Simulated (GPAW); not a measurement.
## Core-hole calculation of the Li K edge in LiB (P6_3/mmc)

What does one-electron theory with a core hole give for the Li K edge of LiB (P6_3/mmc)?

Calculated with GPAW 26.7.0; X-ray absorption from dipole matrix elements to empty bands, plane-wave PAW LDA.

## (1) The starting structure

The structure is hexagonal, space group P6_3/mmc (No. 194). The conventional cell has a = 4.010 Å, b = 4.010 Å, c = 3.095 Å, α = 90.00°, β = 90.00°, γ = 120.00°. B has 2 B at 1.55 Å and 9 Li at 2.32 to 2.78 Å nearest. Nearest to Li lie 9 B at 2.32 to 2.78 Å and 6 Li at 2.78 Å. Farther neighbours are not listed.

Structure file:

```xyz
4
Lattice="4.0097 0.0000 0.0000 -2.0049 3.4725 0.0000 0.0000 0.0000 3.0954" Properties=species:S:1:pos:R:3 pbc="T T T"
B     0.0000    0.0000    2.3215
B     0.0000    0.0000    0.7738
Li    2.0049    1.1575    2.3215
Li    0.0000    2.3150    0.7738
```

## (2) The field without a hole

A plain self-consistent run shows whether there is a gap, which decides the set-up of the core-hole run.

Input file scf.py:

```python
import numpy as np
from ase import Atoms
from ase.parallel import parprint, paropen
from gpaw import GPAW, PW, FermiDirac, Mixer, MixerDif, setup_paths
from gpaw.test import gen
setup_paths.insert(0, '.')
gen('Li', name='nch1s', xcname='LDA', corehole=(1, 0, 0), write_xml=True)
from gpaw.mpi import world
world.barrier()

atoms = Atoms('B2Li2',
    cell=[[4.00970383, 0, 0],
     [-2.00485191, 3.47250537, 0],
     [0, 0, 3.09538022]],
    scaled_positions=[[0, 0, 0.75],
     [0, 0, 0.25],
     [0.66666667, 0.33333333, 0.75],
     [0.33333333, 0.66666667, 0.25]],
    pbc=True)
atoms.calc = calc = GPAW(legacy_gpaw=True, mode=PW(500, force_complex_dtype=True), xc='LDA', setups={2: 'nch1s'},
    kpts={'size': (7, 7, 8), 'gamma': True}, occupations=FermiDirac(0.05),
    charge=0, mixer=Mixer(0.1, 5, 50), maxiter=150,
    convergence={'density': 0.0001, 'eigenstates': 1e-6}, txt='scf.txt')
energy = atoms.get_potential_energy() + calc.get_reference_energy()
ef = calc.get_fermi_level()
out = dict(energy=energy, fermi=ef, forces=atoms.get_forces().tolist())
parprint(f'all-electron energy {energy:.4f} eV, Fermi level {ef:.4f} eV')
ev = np.array([[calc.get_eigenvalues(k, s) for k in range(len(calc.get_ibz_k_points()))] for s in range(calc.get_number_of_spins())])
out['homo'], out['lumo'], out['counts'] = ev[ev < ef].max(), ev[ev > ef].min(), sorted(set((ev < ef).sum((0, 2)).tolist()))
out['filled'] = (ev[:, 0] < ef).sum(1).tolist()
import json
with paropen('out.json', 'w') as f:
    json.dump(out, f)
```

Launch:

```sh
OMP_NUM_THREADS=1 mpirun -n 4 gpaw python scf.py
```

Numbers of over 12 decimals in the logs are rounded to 6 here.

Log:

```text
Input parameters:
  convergence: {density: 0.0001,
                eigenstates: 1e-06}
  kpts: {gamma: True,
         size: (7, 7, 8)}
  maxiter: 150
  mixer: {backend: pulay,
          beta: 0.1,
          method: separate,
          nmaxold: 5,
          weight: 50}
  mode: {ecut: 500.0,
         force_complex_dtype: True,
         name: pw}
  occupations: {fixmagmom: False,
                name: fermi-dirac,
                width: 0.05}
  setups: {2: nch1s}

Initialize ...

[... PAW data sets ...]

Reference energy: -1724.446168  # eV

Spin-paired calculation

[... convergence settings ...]
Symmetries present (total): 1
  [... symmetry matrices ...]

392 k-points: 7 x 7 x 8 Monkhorst-Pack grid + [0.000000,0.000000,1/16]
197 k-points in the irreducible part of the Brillouin zone
       k-points in crystal coordinates                weights
   0:     0.00000000    0.00000000    0.00000000          1/392
   1:     0.00000000    0.00000000    0.12500000          2/392
   2:     0.00000000    0.00000000    0.25000000          2/392
   3:     0.00000000    0.00000000    0.37500000          2/392
   4:     0.00000000    0.00000000    0.50000000          1/392
   5:     0.00000000    0.14285714   -0.37500000          2/392
   6:     0.00000000    0.14285714   -0.25000000          2/392
   7:     0.00000000    0.14285714   -0.12500000          2/392
   8:     0.00000000    0.14285714    0.00000000          2/392
   9:     0.00000000    0.14285714    0.12500000          2/392
          ...
 196:     0.42857143    0.42857143    0.50000000          2/392

Wave functions: Plane wave expansion
  Cutoff energy: 500.000 eV
  Number of coefficients (min, max): 1080, 1116
  Pulay-stress correction: 0.000000 eV/Ang^3 (de/decut=0.000000)
  Using FFTW library
  Wavefunction extrapolation:
    Improved wavefunction reuse through dual PAW basis

Occupation numbers: Fermi-Dirac:
  width: 0.0500  # eV

Eigensolver
   Davidson(niter=2)

Densities:
  Coarse grid: 21*21*16 grid
  Fine grid: 42*42*32 grid
  Total Charge: 0.000000

Density mixing:
  Method: separate
  Backend: pulay
  Linear mixing parameter: 0.1
  old densities: 5
  Width of damping distribution: 1.1
  Damping of long wavelength oscillations: 50

[... Hamiltonian set-up ...]
Number of atoms: 4
Number of atomic orbitals: 16
Number of bands in calculation: 9
Number of valence electrons: 8
Bands to converge: occupied

... initialized

Initializing position-dependent things.

Density initialized from atomic densities
Creating initial wave functions:
  9 bands from LCAO basis set

       B     Li
         Li
       B

Atomic positions and initial magnetic moments

Positions:
   0 B      0.000000    0.000000    2.321535    ( 0.0000,  0.0000,  0.0000)
   1 B      0.000000    0.000000    0.773845    ( 0.0000,  0.0000,  0.0000)
   2 Li     2.004852    1.157502    2.321535    ( 0.0000,  0.0000,  0.0000)
   3 Li    -0.000000    2.315004    0.773845    ( 0.0000,  0.0000,  0.0000)

Unit cell:
           periodic     x           y           z      points  spacing
  1. axis:    yes    4.009704    0.000000    0.000000    21     0.1654
  2. axis:    yes   -2.004852    3.472505    0.000000    21     0.1654
  3. axis:    yes    0.000000    0.000000    3.095380    16     0.1935

  Lengths:   4.009704   4.009704   3.095380
  Angles:   90.000000  90.000000 120.000000

Effective grid spacing dv^(1/3) = 0.1828

iter:   1   -20.973992
iter:   2   -20.469896   -1.18  -0.68
iter:   3   -19.606860   -0.80  -0.76
iter:   4   -19.628123   -1.86  -1.29
iter:   5   -19.584845   -2.30  -1.29
iter:   6   -19.583481   -3.20  -2.11
iter:   7   -19.583841c  -4.23  -2.46
iter:   8   -19.583566c  -4.38  -2.54
iter:   9   -19.583567c  -5.84  -3.50
iter:  10   -19.583566c  -6.27c -3.41
iter:  11   -19.583566c  -7.80c -4.24c

Converged after 11 iterations.

Dipole moment: (-0.001113, 0.000643, -0.000119) |e|*Ang

Energy contributions relative to reference atoms: (reference = -1724.446168)

Kinetic:        +18.874663
Potential:      -16.135798
External:        +0.000000
XC:             -22.309417
Entropy (-ST):   -0.004265
Local:           -0.010881
SIC:             +0.000000
--------------------------
Free energy:    -19.585698
Extrapolated:   -19.583566

Showing only first 2 kpts
 Kpt  Band  Eigenvalues  Occupancy
  0     2      1.08889    2.00000
  0     3      1.08889    2.00000
  0     4      6.48618    0.00000
  0     5      7.11255    0.00000

  1     2      1.32225    2.00000
  1     3      1.32225    2.00000
  1     4      6.50801    0.00000
  1     5      7.33470    0.00000

Fermi level: 3.58841

No gap
No difference between direct/indirect transitions

Forces in eV/Ang:
  0 B    -0.00000   -0.00000    0.00000
  1 B    -0.00000    0.00000   -0.00000
  2 Li    0.00000    0.00000    0.00000
  3 Li   -0.00000    0.00000    0.00000
Scalar-relativistic atomic LDA calculation for Li (Lithium, Z=3)
Core hole in 1s state (1s occupation: 2.0)
300 radial gridpoints.
|------------------------------------------------|
|------------------------------------------------|
[... the atom generator's iteration count ...]

Energy contributions:
-------------------------
Kinetic:       +7.239206
XC:            -1.652020
Potential:    -12.922674
-------------------------
Total:         -7.335488

state      eigenvalue         ekin         rmax
-----------------------------------------------
1s^2.0 :    -1.878344     3.502985        0.365
2s^1.0 :    -0.105610     0.233235        3.124
2p^0.0 :    -0.041382     0.137004        3.898
-----------------------------------------------
(units: Bohr and Hartree)

Generating PAW setup
Kinetic energy of the core from tauc = 7.006868
Cutoffs:
rc(s)=2.000
rc(p)=2.000
rc(d)=2.000
rc(vbar)=1.800
rc(comp)=2.000
rc(nct)=2.000

Kinetic energy of the core states: 7.005971
Charge: 0.0
Core electrons: 2.0
Valence electrons: 1.0
Pseudo-core charge: 0.168869
Shape function alpha=2.500
Pseudo-electron charge 1.164086
state    eigenvalue         norm
--------------------------------
2s(1) :    -0.105610     0.995217
*s    :     0.894390
2p(0) :    -0.041382     0.995581
*p    :     0.958618
*d    :     0.000000
--------------------------------

Diagonalizing with gridspacing h=0.050

state   all-electron     PAW
-------------------------------
2s:      -0.105610    -0.105589
2p:      -0.041382    -0.041286
*d:                    0.026692
*f:                    0.061621
-------------------------------
all-electron energy -1744.0297 eV, Fermi level 3.5884 eV
```

Run time: 6.7 s. Hardware: 4 MPI ranks of Intel Xeon 6975P-C (Granite Rapids), shared host; peak memory 0.19 GiB.

The mesh shows no gap, so the system is treated as a metal and the core electron is put at the Fermi level (neutral cell).

## (3) Spectrum without a core hole, Li atom 3

Without a hole the spectrum is the empty density of states of the right symmetry on the absorber, weighted by matrix elements. It needs only the small cell and serves as the baseline. The data set with a hole of occupation 0 only carries the core orbital.

The absorber has 3 B at 2.32 Å (trigonal planar, site symmetry -6m2).

Input file xas.py:

```python
import numpy as np
from ase import Atoms
from ase.parallel import parprint, paropen
from gpaw import GPAW, PW, FermiDirac, Mixer, MixerDif, setup_paths
from gpaw.test import gen
setup_paths.insert(0, '.')
gen('Li', name='nch1s', xcname='LDA', corehole=(1, 0, 0), write_xml=True)
from gpaw.mpi import world
world.barrier()

atoms = Atoms('B2Li2',
    cell=[[4.00970383, 0, 0],
     [-2.00485191, 3.47250537, 0],
     [0, 0, 3.09538022]],
    scaled_positions=[[0, 0, 0.75],
     [0, 0, 0.25],
     [0.66666667, 0.33333333, 0.75],
     [0.33333333, 0.66666667, 0.25]],
    pbc=True)
atoms.calc = calc = GPAW(legacy_gpaw=True, mode=PW(500, force_complex_dtype=True), xc='LDA', setups={2: 'nch1s'},
    kpts={'size': (10, 10, 11), 'gamma': True}, occupations=FermiDirac(0.1),
    charge=0, mixer=Mixer(0.1, 5, 50), maxiter=150,
    convergence={'density': 0.0001, 'eigenstates': 1e-6}, txt='scf.txt')
energy = atoms.get_potential_energy() + calc.get_reference_energy()
ef = calc.get_fermi_level()
out = dict(energy=energy, fermi=ef, forces=atoms.get_forces().tolist())
parprint(f'all-electron energy {energy:.4f} eV, Fermi level {ef:.4f} eV')
ev = np.array([[calc.get_eigenvalues(k, s) for k in range(len(calc.get_ibz_k_points()))] for s in range(calc.get_number_of_spins())])
out['homo'], out['lumo'], out['counts'] = ev[ev < ef].max(), ev[ev > ef].min(), sorted(set((ev < ef).sum((0, 2)).tolist()))
out['filled'] = (ev[:, 0] < ef).sum(1).tolist()

from ase.units import Ha
from gpaw.xas import dipole_matrix_elements
nb = int(calc.get_number_of_electrons() / 2) + 29
top = nb
nscf = calc.fixed_density(kpts={'size': (9, 9, 10), 'gamma': True},
    convergence={'eigenstates': 1.0}, txt='nscf.txt')
nscf.diagonalize_full_hamiltonian(nbands=nb)
cell = atoms.cell.array
ops = [cell.T @ U.T @ np.linalg.inv(cell.T) for U in nscf.wfs.kd.symmetry.op_scc]
E = np.arange(-25, 34, 0.1)
fwhm = np.interp(E, [4, 25], [0.9, 3.5])
Y, X, zero, highest = 0, 0, 1e9, 1e9
for spin in range(nscf.get_number_of_spins()):
    wfs = nscf.wfs
    mine = wfs.bd.get_slice()  # this rank's bands
    A = dipole_matrix_elements(wfs.setups[2])
    eps = np.zeros((wfs.kd.nibzkpts, nb))
    d = np.zeros((3, A.shape[1], wfs.kd.nibzkpts, nb), complex)
    for kpt in wfs.kpt_u:
        if kpt.s == spin and 2 in kpt.P_ani:
            eps[kpt.k, mine] = kpt.eps_n * Ha
            d[:, :, kpt.k, mine] = (kpt.weight * wfs.nspins / 2) ** 0.5 * np.inner(A, kpt.P_ani[2])
    world.sum(eps)
    world.sum(d)
    T = np.einsum('amkn,bmkn->abkn', d, d.conj()).real
    T = sum(np.einsum('ai,ijkn,bj->abkn', R, T, R) for R in ops) / len(ops)
    empty = eps > ef
    zero, highest = min(zero, eps[empty].min()), min(highest, eps[:, top - 1].min())
    lines = [(eps, T, empty)] if spin == 0 else lines + [(eps, T, empty)]
for eps, T, empty in lines:
    f = np.einsum('aakn->akn', T).reshape(3, -1)
    x = eps.ravel() - zero
    w = np.interp(x, E, fwhm) / 2.35482
    g = np.exp(-0.5 * ((E[:, None] - x) / w) ** 2) / (w * (2 * np.pi) ** 0.5)
    Y = Y + (f * empty.ravel()) @ g.T
    X = X + (f * ~empty.ravel()) @ g.T
out.update(E=E.round(2).tolist(), xas=Y.tolist(), xes=X.tolist(), zero=zero, valid=highest - zero, nk=len(eps), nb=nb)
for i in range(0, len(E), 10):
    parprint(f'{E[i]:7.2f}', *(f'{v:10.3e}' for v in Y[:, i]))
import json
with paropen('out.json', 'w') as f:
    json.dump(out, f)
```

Launch:

```sh
OMP_NUM_THREADS=1 mpirun -n 4 gpaw python xas.py
```

Log:

```text
Input parameters:
  convergence: {density: 0.0001,
                eigenstates: 1e-06}
  kpts: {gamma: True,
         size: (10, 10, 11)}
  maxiter: 150
  mixer: {backend: pulay,
          beta: 0.1,
          method: separate,
          nmaxold: 5,
          weight: 50}
  mode: {ecut: 500.0,
         force_complex_dtype: True,
         name: pw}
  occupations: {fixmagmom: False,
                name: fermi-dirac,
[...]
*p    :     0.958618
*d    :     0.000000
--------------------------------

Diagonalizing with gridspacing h=0.050

state   all-electron     PAW
-------------------------------
2s:      -0.105610    -0.105589
2p:      -0.041382    -0.041286
*d:                    0.026692
*f:                    0.061621
-------------------------------
all-electron energy -1744.0200 eV, Fermi level 3.3887 eV
[...]
32.00  1.980e-03  1.980e-03  2.315e-03
  33.00  1.944e-03  1.944e-03  2.078e-03
[key lines of the parts left out:]
Converged after 11 iterations.
Dipole moment: (-0.001141, 0.000659, -0.000300) |e|*Ang
Free energy:    -19.583528
Fermi level: 3.38870
```

Wall time 3 min (4 MPI ranks); peak memory 0.48 GiB.

The Li K spectrum, Li atom 3, no core hole (energy from the lowest empty level; intensity scaled to a mean of 1 over the first 20 eV; polarised curves are means over the symmetry-equivalent atoms):

| E (eV) | isotropic | ε ⊥ c | ε ∥ c |
| --- | --- | --- | --- |
| -2.0 | 0.00 | 0.00 | 0.00 |
| -1.5 | 0.00 | 0.00 | 0.00 |
| -1.0 | 0.00 | 0.00 | 0.00 |
| -0.5 | 0.02 | 0.01 | 0.02 |
| 0.0 | 0.11 | 0.09 | 0.14 |
| 0.5 | 0.19 | 0.17 | 0.24 |
| 1.0 | 0.18 | 0.14 | 0.26 |
| 1.5 | 0.22 | 0.15 | 0.38 |
| 2.0 | 0.28 | 0.19 | 0.45 |
| 2.5 | 0.30 | 0.22 | 0.46 |
| 3.0 | 0.44 | 0.38 | 0.56 |
| 3.5 | 0.65 | 0.62 | 0.72 |
| 4.0 | 0.83 | 0.84 | 0.81 |
| 4.5 | 1.04 | 1.05 | 1.03 |
| 5.0 | 1.15 | 1.13 | 1.19 |
| 5.5 | 1.13 | 1.11 | 1.18 |
| 6.0 | 1.05 | 1.00 | 1.13 |
| 6.5 | 0.95 | 0.93 | 0.99 |
| 7.0 | 0.82 | 0.89 | 0.69 |
| 7.5 | 0.73 | 0.89 | 0.39 |
| 8.0 | 0.79 | 1.00 | 0.36 |
| 8.5 | 0.93 | 1.09 | 0.62 |
| 9.0 | 1.02 | 1.04 | 0.98 |
| 9.5 | 0.97 | 0.84 | 1.23 |
| 10.0 | 0.93 | 0.65 | 1.47 |
| 10.5 | 1.07 | 0.65 | 1.90 |
| 11.0 | 1.39 | 0.86 | 2.44 |
| 11.5 | 1.76 | 1.21 | 2.86 |
| 12.0 | 2.03 | 1.59 | 2.93 |
| 12.5 | 2.13 | 1.90 | 2.60 |
| 13.0 | 2.11 | 2.14 | 2.05 |
| 13.5 | 2.01 | 2.25 | 1.53 |
| 14.0 | 1.84 | 2.19 | 1.13 |
| 14.5 | 1.63 | 2.02 | 0.86 |
| 15.0 | 1.43 | 1.83 | 0.65 |
| 15.5 | 1.25 | 1.64 | 0.48 |
| 16.0 | 1.08 | 1.43 | 0.36 |
| 16.5 | 0.90 | 1.20 | 0.29 |
| 17.0 | 0.75 | 0.98 | 0.29 |
| 17.5 | 0.66 | 0.82 | 0.35 |
| 18.0 | 0.64 | 0.73 | 0.45 |
| 18.5 | 0.67 | 0.71 | 0.57 |
| 19.0 | 0.72 | 0.74 | 0.68 |
| 19.5 | 0.76 | 0.77 | 0.75 |
| 20.0 | 0.79 | 0.80 | 0.79 |
| 20.5 | 0.80 | 0.81 | 0.80 |
| 21.0 | 0.79 | 0.80 | 0.79 |
| 21.5 | 0.77 | 0.76 | 0.79 |
| 22.0 | 0.74 | 0.71 | 0.78 |
| 22.5 | 0.69 | 0.66 | 0.77 |
| 23.0 | 0.66 | 0.60 | 0.76 |
| 23.5 | 0.63 | 0.56 | 0.76 |
| 24.0 | 0.61 | 0.53 | 0.77 |
| 24.5 | 0.61 | 0.52 | 0.79 |
| 25.0 | 0.62 | 0.53 | 0.81 |
| 25.5 | 0.63 | 0.54 | 0.82 |
| 26.0 | 0.65 | 0.56 | 0.83 |
| 26.5 | 0.65 | 0.57 | 0.82 |
| 27.0 | 0.66 | 0.58 | 0.81 |
| 27.5 | 0.66 | 0.59 | 0.79 |
| 28.0 | 0.65 | 0.59 | 0.78 |
| 28.5 | 0.65 | 0.59 | 0.76 |
| 29.0 | 0.64 | 0.59 | 0.75 |
| 29.5 | 0.63 | 0.58 | 0.73 |
| 30.0 | 0.61 | 0.56 | 0.71 |
| 30.5 | 0.60 | 0.55 | 0.69 |
| 31.0 | 0.58 | 0.53 | 0.67 |
| 31.5 | 0.56 | 0.53 | 0.64 |

Main maxima below 24 eV (height): 5.1 eV (1.15), 9.0 eV (1.02), 12.6 eV (2.14) and 20.5 eV (0.80). A K edge sees empty p states on the absorber.

The same matrix elements for filled bands give the Li K emission of Li atom 3 (ground-state approximation; energy from the lowest empty level, largest value 1):

| E (eV) | emission |
| --- | --- |
| -24.00 | 0.00 |
| -23.25 | 0.00 |
| -22.50 | 0.00 |
| -21.75 | 0.00 |
| -21.00 | 0.00 |
| -20.25 | 0.00 |
| -19.50 | 0.00 |
| -18.75 | 0.00 |
| -18.00 | 0.00 |
| -17.25 | 0.00 |
| -16.50 | 0.00 |
| -15.75 | 0.00 |
| -15.00 | 0.00 |
| -14.25 | 0.00 |
| -13.50 | 0.00 |
| -12.75 | 0.00 |
| -12.00 | 0.00 |
| -11.25 | 0.00 |
| -10.50 | 0.03 |
| -9.75 | 0.22 |
| -9.00 | 0.21 |
| -8.25 | 0.14 |
| -7.50 | 0.12 |
| -6.75 | 0.09 |
| -6.00 | 0.08 |
| -5.25 | 0.10 |
| -4.50 | 0.32 |
| -3.75 | 0.67 |
| -3.00 | 0.98 |
| -2.25 | 0.92 |
| -1.50 | 0.81 |
| -0.75 | 0.44 |
| 0.00 | 0.14 |
| 0.75 | 0.01 |
| 1.50 | 0.00 |
| 2.25 | 0.00 |
| 3.00 | 0.00 |

Emission maxima: -9.4 eV (0.26) and -2.8 eV (1.00).

## (4) Supercell without a hole, the energy reference

The photon energy needs a difference of total energies, so the cell and mesh of the coming hole run are first run without a hole.

Edit scf.py of step 2 so:

```diff
@@ -10,13 +10,21 @@
 
-atoms = Atoms('B2Li2',
-    cell=[[4.00970383, 0, 0],
-     [-2.00485191, 3.47250537, 0],
-     [0, 0, 3.09538022]],
-    scaled_positions=[[0, 0, 0.75],
-     [0, 0, 0.25],
-     [0.66666667, 0.33333333, 0.75],
-     [0.33333333, 0.66666667, 0.25]],
+atoms = Atoms('B6Li6',
+    cell=[[-2.00485191, 3.47250537, 3.09538022],
+     [-2.00485191, -3.47250537, 3.09538022],
+     [4.00970383, 0, 3.09538022]],
+    scaled_positions=[[0.25, 0.25, 0.25],
+     [0.58333333, 0.58333333, 0.58333333],
+     [0.91666667, 0.91666667, 0.91666667],
+     [0.08333333, 0.08333333, 0.08333333],
+     [0.41666667, 0.41666667, 0.41666667],
+     [0.75, 0.75, 0.75],
+     [0.25, 0.91666667, 0.58333333],
+     [0.58333333, 0.25, 0.91666667],
+     [0.91666667, 0.58333333, 0.25],
+     [0.41666667, 0.75, 0.08333333],
+     [0.75, 0.08333333, 0.41666667],
+     [0.08333333, 0.41666667, 0.75]],
     pbc=True)
-atoms.calc = calc = GPAW(legacy_gpaw=True, mode=PW(500, force_complex_dtype=True), xc='LDA', setups={2: 'nch1s'},
-    kpts={'size': (7, 7, 8), 'gamma': True}, occupations=FermiDirac(0.05),
+atoms.calc = calc = GPAW(legacy_gpaw=True, mode=PW(500, force_complex_dtype=True), xc='LDA', setups={6: 'nch1s'},
+    kpts={'size': (5, 5, 5), 'gamma': True}, occupations=FermiDirac(0.1),
     charge=0, mixer=Mixer(0.1, 5, 50), maxiter=150,
```

Launch:

```sh
OMP_NUM_THREADS=1 mpirun -n 4 gpaw python scf.py
```

Log:

```text
Input parameters:
  convergence: {density: 0.0001,
                eigenstates: 1e-06}
  kpts: {gamma: True,
         size: (5, 5, 5)}
  maxiter: 150
  mixer: {backend: pulay,
          beta: 0.1,
          method: separate,
          nmaxold: 5,
          weight: 50}
  mode: {ecut: 500.0,
         force_complex_dtype: True,
         name: pw}
  occupations: {fixmagmom: False,
                name: fermi-dirac,
[...]
--------------------------------
2s(1) :    -0.105610     0.995217
*s    :     0.894390
2p(0) :    -0.041382     0.995581
*p    :     0.958618
*d    :     0.000000
--------------------------------

Diagonalizing with gridspacing h=0.050

state   all-electron     PAW
-------------------------------
2s:      -0.105610    -0.105589
2p:      -0.041382    -0.041286
*d:                    0.026692
*f:                    0.061621
-------------------------------
all-electron energy -5231.9988 eV, Fermi level 3.4177 eV
[key lines of the parts left out:]
Converged after 12 iterations.
Dipole moment: (-0.001923, 0.000168, 0.001568) |e|*Ang
Free energy:    -58.693257
Fermi level: 3.41773
```

It took 14 s on 4 MPI ranks; peak memory 0.25 GiB; 54 s of CPU time.

Reference energy: -5231.999 eV with the cores included.

(Continued in part 2 of 2.)

[Banner, clock and machine lines of the logs are left out without a mark of their own.]

[Logs are printed without paths, hosts, clocks, repeated set-up lines and the standing remarks that a program may print on its own settings, such as how far it seeks lower states.]

[Hosts, paths, dates, database ids (printed as entryN), source tags and the programs' standing remarks are cut or masked in the printed files.]

[Lists of maxima count a maximum above −3 eV only where it reaches 4 % of the highest in the window and stands out from its surroundings by 2 % of it (1.5 % where it reaches 55 %); shoulders and weaker maxima are passed over, and of the rest the first, up to two pre-edge ones and the few strongest are named.]
